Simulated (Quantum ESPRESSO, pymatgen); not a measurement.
# Ba2NiWO6: a ladder of relaxations against experiment

A determination of Ba2NiWO6 (Kristallografiya 19 386 1974; from the Crystallography Open Database) has the symmetry Fm-3m by its coordinates and, in the standard setting, a = 8.0660 Å; the temperature isn't stated. Of 1 other database entry left by a screen for date, conditions and known doubts (one for each paper, copies merged, outliers from papers on other subjects dropped), 1 agrees within 0.3 % on the edges; its volume differs by -0.1 %. The calculations give a static lattice, without the thermal and zero-point expansion that the measured cell holds, so a cell somewhat smaller than measured can be the better one. The base settings aren't converged: a higher cutoff moves the PBEsol volume by +0.5 %. How near does each level of theory come, and at what cost?

Method: plane-wave DFT, scalar-relativistic, without spin-orbit coupling; levels PBEsol, LDA, vdW-DF-cx, rVV10, rev-vdW-DF2 and PBEsol-D3(BJ), program as each step says, in Quantum ESPRESSO 7.5.

### Step 1. The structure

It takes space group Fm-3m (No. 225, cubic). Conventional cell: a = 8.066 Å, b = 8.066 Å, c = 8.066 Å, α = 90.00°, β = 90.00°, γ = 90.00°. Nearest to Ba lie 12 O at 2.86 Å. Nearest to Ni lie 6 O at 2.18 Å. Nearest to W lie 6 O at 1.86 Å. O has 1 W at 1.86 Å and 1 Ni at 2.18 Å and 4 Ba at 2.86 Å nearest. Farther neighbours and most contacts between anions are not listed.

### Step 2. PBEsol, the base run (Quantum ESPRESSO, GBRV 1.5 ultrasoft)

The work starts with PBEsol at the base settings of this series. The cutoff is 544 eV.

pw.in

```
&control
  calculation = 'vc-relax'
  pseudo_dir = './'
  outdir = './tmp'
  disk_io = 'none'
  tstress = .true.
  tprnfor = .true.
  forc_conv_thr = 3.89e-04
  etot_conv_thr = 1.0e-4
  nstep = 60
/
&system
  ibrav = 0
  nat = 10
  ntyp = 4
  ecutwfc = 40
  ecutrho = 240
  occupations = 'smearing'
  smearing = 'fd'
  degauss = 0.00367
  nspin = 2
  starting_magnetization(2) = 0.40
/
&electrons
  conv_thr = 5.0e-08
  mixing_beta = 0.4
  electron_maxstep = 120
/
&ions
/
&cell
  press_conv_thr = 0.15
/
ATOMIC_SPECIES
  Ba 137.327 ba_pbesol_v1.uspp.F.UPF
  Ni 58.693 ni_pbesol_v1.4.uspp.F.UPF
  W 183.840 w_pbesol_v1.2.uspp.F.UPF
  O 15.999 o_pbesol_v1.2.uspp.F.UPF
CELL_PARAMETERS angstrom
  0.00000000 4.03300000 4.03300000
  4.03300000 0.00000000 4.03300000
  4.03300000 4.03300000 0.00000000
ATOMIC_POSITIONS crystal
  Ba 0.25000000 0.25000000 0.25000000
  Ba 0.75000000 0.75000000 0.75000000
  Ni 0.50000000 0.50000000 0.50000000
  W 0.00000000 0.00000000 0.00000000
  O 0.77000000 0.23000000 0.23000000
  O 0.23000000 0.77000000 0.23000000
  O 0.23000000 0.77000000 0.77000000
  O 0.77000000 0.23000000 0.77000000
  O 0.23000000 0.23000000 0.77000000
  O 0.77000000 0.77000000 0.23000000
K_POINTS automatic
  6 6 6 0 0 0
```

Command:

```
$ OMP_NUM_THREADS=1 mpirun -n 4 pw.x -nk 4 -in pw.in > pw.x.log
```

What it wrote:

```text
Program PWSCF v.7.5 starts

     This program is part of the open-source Quantum ESPRESSO suite
     for quantum simulation of materials; please cite
         "P. Giannozzi et al., J. Phys.:Condens. Matter 21 395502 (2009);
         "P. Giannozzi et al., J. Phys.:Condens. Matter 29 465901 (2017);
         "P. Giannozzi et al., J. Chem. Phys. 152 154105 (2020);
          URL
     in publications or presentations arising from this work. More details at

     Parallel version (MPI & OpenMP), running on       4 processor cores
     Number of MPI processes:                 4
     Threads/MPI process:                     1

     MPI processes distributed on     1 nodes
     118991 MiB available memory on the printing compute node when the environment starts

     Current dimensions of program PWSCF are:
     Max number of different atomic species (ntypx) = 10
     Max number of k-points (npk) =  40000
     Max angular momentum in pseudopotentials (lmaxx) =  4
     Message from routine setup:
     using ibrav=0 with symmetry is DISCOURAGED, use correct ibrav instead

     K-points division:     npool     =       4
     Subspace diagonalization in iterative solution of the eigenvalue problem:
     a serial algorithm will be used

     G-vector sticks info
     --------------------
     sticks:   dense  smooth     PW     G-vecs:    dense   smooth      PW
     Sum        1921    1285    379                55657    30395    4813

     Using Slab Decomposition

     bravais-lattice index     =            0
     lattice parameter (alat)  =      10.7781  a.u.
     unit-cell volume          =     885.3424 (a.u.)^3
     number of atoms/cell      =           10
     number of atomic types    =            4
     number of electrons       =        88.00
     number of Kohn-Sham states=           53
     kinetic-energy cutoff     =      40.0000  Ry
     charge density cutoff     =     240.0000  Ry
     scf convergence threshold =      5.0E-08
     mixing beta               =       0.4000
     number of iterations used =            8  plain     mixing
     energy convergence thresh.=      1.0E-04
     force convergence thresh. =      3.9E-04
     press convergence thresh. =      1.5E-01
     Exchange-correlation= SLA  PW   PSX  PSC
                           (   1   4  10   8   0   0   0)
     nstep                     =           60

     celldm(1)=  10.778097  celldm(2)=   0.000000  celldm(3)=   0.000000
     celldm(4)=   0.000000  celldm(5)=   0.000000  celldm(6)=   0.000000

     crystal axes: (cart. coord. in units of alat)
               a(1) = (   0.000000   0.707107   0.707107 )
               a(2) = (   0.707107   0.000000   0.707107 )
               a(3) = (   0.707107   0.707107   0.000000 )

     reciprocal axes: (cart. coord. in units 2 pi/alat)
               b(1) = ( -0.707107  0.707107  0.707107 )
               b(2) = (  0.707107 -0.707107  0.707107 )
               b(3) = (  0.707107  0.707107 -0.707107 )

     PseudoPot. # 1 for Ba read from file:
     ./ba_pbesol_v1.uspp.F.UPF
     Pseudo is Ultrasoft + core correction, Zval = 10.0
     Generated by new atomic code, or converted to UPF format
     Using radial grid of  907 points,  7 beta functions with:
                l(1) =   0
                l(2) =   0
                l(3) =   1
                l(4) =   1
                l(5) =   2
                l(6) =   2
                l(7) =   3
     Q(r) pseudized with  6 coefficients,  rinner =    1.700   1.700   1.700
                                                       1.700   1.700   1.700
                                                       1.700

     PseudoPot. # 2 for Ni read from file:
     ./ni_pbesol_v1.4.uspp.F.UPF
     Pseudo is Ultrasoft + core correction, Zval = 18.0
     Generated by new atomic code, or converted to UPF format
     Using radial grid of  865 points,  6 beta functions with:
                l(1) =   0
                l(2) =   0
                l(3) =   1
[...]
Q(r) pseudized with 10 coefficients,  rinner =    0.980   0.980   0.980
                                                       0.980   0.980

     PseudoPot. # 3 for W  read from file:
     ./w_pbesol_v1.2.uspp.F.UPF
     Pseudo is Ultrasoft + core correction, Zval = 14.0
     Generated by new atomic code, or converted to UPF format
     Using radial grid of  923 points,  8 beta functions with:
[...]
Q(r) pseudized with  6 coefficients,  rinner =    1.350   1.350   1.350
                                                       1.350   1.350   1.350
                                                       1.350

     PseudoPot. # 4 for O  read from file:
     ./o_pbesol_v1.2.uspp.F.UPF
     Pseudo is Ultrasoft + core correction, Zval =  6.0
     Generated by new atomic code, or converted to UPF format
     Using radial grid of  737 points,  5 beta functions with:
[...]
Q(r) pseudized with  8 coefficients,  rinner =    0.900   0.900   0.900
                                                       0.900   0.900

     atomic species   valence    mass     pseudopotential
     Ba               10.00   137.32700     Ba( 1.00)
     Ni               18.00    58.69300     Ni( 1.00)
[...]
site n.     atom                  positions (alat units)
         1        Ba     tau(   1) = (   0.3511986   0.3511986   0.3511986  )
         2        Ba     tau(   2) = (   1.0535957   1.0535957   1.0535957  )
         3        Ni     tau(   3) = (   0.7023971   0.7023971   0.7023971  )
         4        W      tau(   4) = (  -0.0000000   0.0000000   0.0000000  )
         5        O      tau(   5) = (   0.3389885   0.7023971   0.7023971  )
         6        O      tau(   6) = (   0.7023971   0.3389885   0.7023971  )
         7        O      tau(   7) = (   1.0658057   0.7023971   0.7023971  )
         8        O      tau(   8) = (   0.7023971   1.0658057   0.7023971  )
         9        O      tau(   9) = (   0.7023971   0.7023971   0.3389885  )
        10        O      tau(  10) = (   0.7023971   0.7023971   1.0658057  )

     number of k points=    16  Fermi-Dirac smearing, width (Ry)=  0.0037
     [... k-point list left out ...]

     Dense  grid:    54313 G-vectors     FFT dimensions: (  54,  54,  54)

     Smooth grid:    29627 G-vectors     FFT dimensions: (  45,  45,  45)

     Estimated max dynamical RAM per process >     207.90 MB

     Estimated total dynamical RAM >     752.03 MB

     Check: negative core charge=   -0.000004
     Generating pointlists ...

     Initial potential from superposition of free atoms

     starting charge      85.8720, renormalised to      88.0000

[...]
Starting wfcs are   76 randomized atomic wfcs

[...]
per-process dynamical memory:   120.8 Mb

     Self-consistent Calculation

[...]
c_bands:  1 eigenvalues not converged
[...]
total energy              =    -836.67947117 Ry
[...]
iteration # 12     ecut=    40.00 Ry     beta= 0.40
     Davidson diagonalization with overlap
     ethr =  7.24E-09,  avg # of iterations =  2.1

[...]
total cpu time spent up to now is      301.6 secs

     total energy              =    -836.67947178 Ry
     estimated scf accuracy    <       0.00000054 Ry

     total magnetization       =     2.00 Bohr mag/cell
     absolute magnetization    =     2.13 Bohr mag/cell

     iteration # 13     ecut=    40.00 Ry     beta= 0.40
     Davidson diagonalization with overlap
     ethr =  6.16E-10,  avg # of iterations =  3.7

[...]
total cpu time spent up to now is      305.3 secs

     total energy              =    -836.67947193 Ry
     estimated scf accuracy    <       0.00000003 Ry

     total magnetization       =     2.00 Bohr mag/cell
     absolute magnetization    =     2.13 Bohr mag/cell

     iteration # 14     ecut=    40.00 Ry     beta= 0.40
     Davidson diagonalization with overlap
     ethr =  3.69E-11,  avg # of iterations =  3.9

     negative rho (up, down):  1.194E-01 1.192E-01

     total cpu time spent up to now is      309.0 secs

     total energy              =    -836.67947196 Ry
     estimated scf accuracy    <          1.5E-09 Ry

     total magnetization       =     2.00 Bohr mag/cell
     absolute magnetization    =     2.13 Bohr mag/cell

     iteration # 15     ecut=    40.00 Ry     beta= 0.40
     Davidson diagonalization with overlap
     ethr =  1.66E-12,  avg # of iterations =  3.8

     negative rho (up, down):  1.194E-01 1.192E-01

     total cpu time spent up to now is      313.3 secs

     total energy              =    -836.67947197 Ry
     estimated scf accuracy    <          1.1E-09 Ry

     total magnetization       =     2.00 Bohr mag/cell
     absolute magnetization    =     2.13 Bohr mag/cell

     iteration # 16     ecut=    40.00 Ry     beta= 0.40
     Davidson diagonalization with overlap
     ethr =  1.21E-12,  avg # of iterations =  2.0

     negative rho (up, down):  1.194E-01 1.192E-01

     Magnetic moment per site  (integrated on atomic sphere of radius R)
[...]
atom   6 (R=0.134)  charge=  5.1300  magn=  0.0626
     atom   7 (R=0.134)  charge=  5.1300  magn=  0.0626
     atom   8 (R=0.134)  charge=  5.1300  magn=  0.0626
     atom   9 (R=0.134)  charge=  5.1300  magn=  0.0626
     atom  10 (R=0.134)  charge=  5.1300  magn=  0.0626

     total cpu time spent up to now is      316.9 secs

     End of self-consistent calculation
     [... eigenvalues left out ...]
     the Fermi energy is    12.3423 ev

!    total energy              =    -836.67947197 Ry
     estimated scf accuracy    <          4.9E-11 Ry
     smearing contrib. (-TS)   =      -0.00000316 Ry
     internal energy E=F+TS    =    -836.67946882 Ry

     The total energy is F=E-TS. E is the sum of the following terms:
     one-electron contribution =    -386.78839596 Ry
     hartree contribution      =     246.70337580 Ry
     xc contribution           =    -175.01887756 Ry
     ewald contribution        =    -521.57557109 Ry

     total magnetization       =     2.00 Bohr mag/cell
     absolute magnetization    =     2.13 Bohr mag/cell

     convergence has been achieved in  16 iterations

     negative rho (up, down):  1.194E-01 1.192E-01

     Forces acting on atoms (cartesian axes, Ry/au):

[...]
atom    6 type  4   force =    -0.00000000    0.00008180    0.00000000
     atom    7 type  4   force =    -0.00008180    0.00000000   -0.00000000
     atom    8 type  4   force =    -0.00000000   -0.00008180    0.00000000
     atom    9 type  4   force =    -0.00000000    0.00000000    0.00008180
     atom   10 type  4   force =    -0.00000000    0.00000000   -0.00008180

     Total force =     0.000200     Total SCF correction =     0.000003

     Computing stress (Cartesian axis) and pressure

     negative rho (up, down):  1.194E-01 1.192E-01
          total   stress  (Ry/bohr**3)                   (kbar)     P=       -1.78
  -0.00001213   0.00000000  -0.00000000           -1.78        0.00       -0.00
   0.00000000  -0.00001213   0.00000000            0.00       -1.78        0.00
  -0.00000000  -0.00000000  -0.00001213           -0.00       -0.00       -1.78

     Message from routine punch:
     Nothing written, as per user request (disk_io='none')

     [... timings left out ...]
=------------------------------------------------------------------------------=
   JOB DONE.
=------------------------------------------------------------------------------=
```

It took 5.4 min on 4 MPI ranks of Arm Neoverse V2, shared host; peak memory 1 GiB; 21 min of CPU time.

Step by step:

```
step  energy less that of the first step (eV)  largest force (eV/Å)  volume (Å³)
   1                                   0.0000                3.5134       131.19
   2                                  -0.6437                0.1241       136.42
   3                                  -0.8151                0.1393       131.94
   4                                  -0.8574                0.0830       128.35
   5                                  -0.8582                0.0188       128.59
   6                                  -0.8582                0.0004       128.59
   7                                  -0.8409                0.0021       128.59
```

```
conventional cell, symmetrised  before  after  change
                         a (Å)   8.066  8.012  -0.7 %
                         b (Å)   8.066  8.012  -0.7 %
                         c (Å)   8.066  8.012  -0.7 %
              volume (Å³/atom)   13.12  12.86  -2.0 %
```

The atoms that moved most (Å, as changes of fractional coordinates times the final cell):

```
atom      dx      dy      dz  length
  O7  -0.091   0.000   0.000   0.091
  O8   0.000  -0.091   0.000   0.091
 O10   0.000   0.000  -0.091   0.091
  O5   0.091   0.000   0.000   0.091
  O9   0.000   0.000   0.091   0.091
  O6   0.000   0.091   0.000   0.091
```

Final coordinates:

```cif
data_structure
_symmetry_space_group_name_H-M 'P 1'
_symmetry_Int_Tables_number 1
_cell_length_a 5.6655
_cell_length_b 5.6655
_cell_length_c 5.6655
_cell_angle_alpha 60.000
_cell_angle_beta 60.000
_cell_angle_gamma 60.000
_cell_volume 128.59
loop_
_atom_site_label
_atom_site_type_symbol
_atom_site_fract_x
_atom_site_fract_y
_atom_site_fract_z
_atom_site_occupancy
Ba1 Ba 0.25000 0.25000 0.25000 1
Ba2 Ba 0.75000 0.75000 0.75000 1
Ni3 Ni 0.50000 0.50000 0.50000 1
W4 W 0.00000 0.00000 0.00000 1
O5 O 0.75869 0.24131 0.24131 1
O6 O 0.24131 0.75869 0.24131 1
O7 O 0.24131 0.75869 0.75869 1
O8 O 0.75869 0.24131 0.75869 1
O9 O 0.24131 0.24131 0.75869 1
O10 O 0.75869 0.75869 0.24131 1
```

Quantum ESPRESSO ends a cell relaxation with one calculation on a basis chosen anew, whose energy isn't comparable with those of the walk. The program keeps the symmetry of the start, so no distortion to lower symmetry was tested.

Conventional cell: a = 8.0123 Å (-0.67 %); volume 12.859 Å³ an atom; total moment 2.00 μB a primitive cell.

PBEsol: volume error -2.0 %. Part of it may come from the ferromagnetic order that the start imposes.

### Step 3. LDA

The local density approximation comes next; it usually gives cells that are too small.

Edit pw.in of step 2 so:

```diff
@@ -34,6 +34,6 @@
 ATOMIC_SPECIES
-  Ba 137.327 ba_pbesol_v1.uspp.F.UPF
-  Ni 58.693 ni_pbesol_v1.4.uspp.F.UPF
-  W 183.840 w_pbesol_v1.2.uspp.F.UPF
-  O 15.999 o_pbesol_v1.2.uspp.F.UPF
+  Ba 137.327 ba_lda_v1.uspp.F.UPF
+  Ni 58.693 ni_lda_v1.4.uspp.F.UPF
+  W 183.840 w_lda_v1.2.uspp.F.UPF
+  O 15.999 o_lda_v1.2.uspp.F.UPF
 CELL_PARAMETERS angstrom
```

What it wrote:

```text
[banner, memory and clock lines left out]
Program PWSCF v.7.5 starts

          URL

     Message from routine setup:
     using ibrav=0 with symmetry is DISCOURAGED, use correct ibrav instead

     G-vector sticks info

     bravais-lattice index     =            0
     lattice parameter (alat)  =      10.7781  a.u.
     unit-cell volume          =     885.3424 (a.u.)^3
     number of atoms/cell      =           10
[...]
Computing stress (Cartesian axis) and pressure

     negative rho (up, down):  1.201E-01 1.199E-01
          total   stress  (Ry/bohr**3)                   (kbar)     P=       -3.86
[...]
-0.00000000  -0.00002621  -0.00000000           -0.00       -3.86       -0.00
  -0.00000000  -0.00000000  -0.00002621           -0.00       -0.00       -3.86

     Message from routine punch:
     Nothing written, as per user request (disk_io='none')

     [... timings left out ...]
[key lines of the parts left out:]
!    total energy              =    -837.70895254 Ry
total magnetization       =     2.00 Bohr mag/cell
the Fermi energy is    12.6515 ev
convergence has been achieved in  15 iterations
```

It took 5.1 min on 4 MPI ranks; peak memory 0.95 GiB.

Conventional cell: a = 7.9341 Å (-1.63 %); volume 12.486 Å³ an atom; total moment 2.00 μB a primitive cell.

The last calculation, on a fresh basis, leaves -0.39 GPa. That residue limits the comparison, and a cutoff test may show a larger error.

LDA: volume error -4.8 %, against -2.0 % for PBEsol; the edges move by 0.98 % at most.

### Step 4. vdW-DF-cx

vdW-DF-cx is a nonlocal functional that holds dispersion in the density itself; it runs on the PBE potentials.

Edit pw.in of step 3 so:

```diff
@@ -20,2 +20,3 @@
   degauss = 0.00367
+  input_dft = 'vdw-df-cx'
   nspin = 2
@@ -34,6 +35,6 @@
 ATOMIC_SPECIES
-  Ba 137.327 ba_lda_v1.uspp.F.UPF
-  Ni 58.693 ni_lda_v1.4.uspp.F.UPF
-  W 183.840 w_lda_v1.2.uspp.F.UPF
-  O 15.999 o_lda_v1.2.uspp.F.UPF
+  Ba 137.327 ba_pbe_v1.uspp.F.UPF
+  Ni 58.693 ni_pbe_v1.4.uspp.F.UPF
+  W 183.840 w_pbe_v1.2.uspp.F.UPF
+  O 15.999 o_pbe_v1.2.uspp.F.UPF
 CELL_PARAMETERS angstrom
```

What it wrote:

```text
[banner, memory and clock lines left out]
Program PWSCF v.7.5 starts

          URL

     IMPORTANT: XC functional enforced from input :
     Exchange-correlation= VDW-DF-CX
                           (   1   4  27   0   1   0   0)
     Any further DFT definition will be discarded
     Please, verify this is what you really want

     Message from routine setup:
[...]
Message from routine punch:
     Nothing written, as per user request (disk_io='none')

     [... timings left out ...]
Note: The following floating-point exceptions are signalling: IEEE_UNDERFLOW_FLAG
Note: The following floating-point exceptions are signalling: IEEE_UNDERFLOW_FLAG
Note: The following floating-point exceptions are signalling: IEEE_UNDERFLOW_FLAG
Note: The following floating-point exceptions are signalling: IEEE_UNDERFLOW_FLAG
[key lines of the parts left out:]
!    total energy              =    -837.00993373 Ry
total magnetization       =     2.00 Bohr mag/cell
the Fermi energy is    12.2420 ev
convergence has been achieved in  16 iterations
```

Wall time 6.3 min (4 MPI ranks); peak memory 1.1 GiB.

Conventional cell: a = 8.0329 Å (-0.41 %); volume 12.958 Å³ an atom; total moment 2.00 μB a primitive cell.

vdW-DF-cx: volume error -1.2 %, against -2.0 % for PBEsol; the edges move by 0.26 % at most.

(Continued in part 2 of 2.)

[Logs are printed without paths, hosts, clocks, repeated set-up lines and the standing remarks that a program may print on its own settings, such as how far it seeks lower states.]

[Hosts, paths, dates, database ids (printed as entryN), source tags and the programs' standing remarks are cut or masked in the printed files.]

[Quantum ESPRESSO's closing line is left out.]
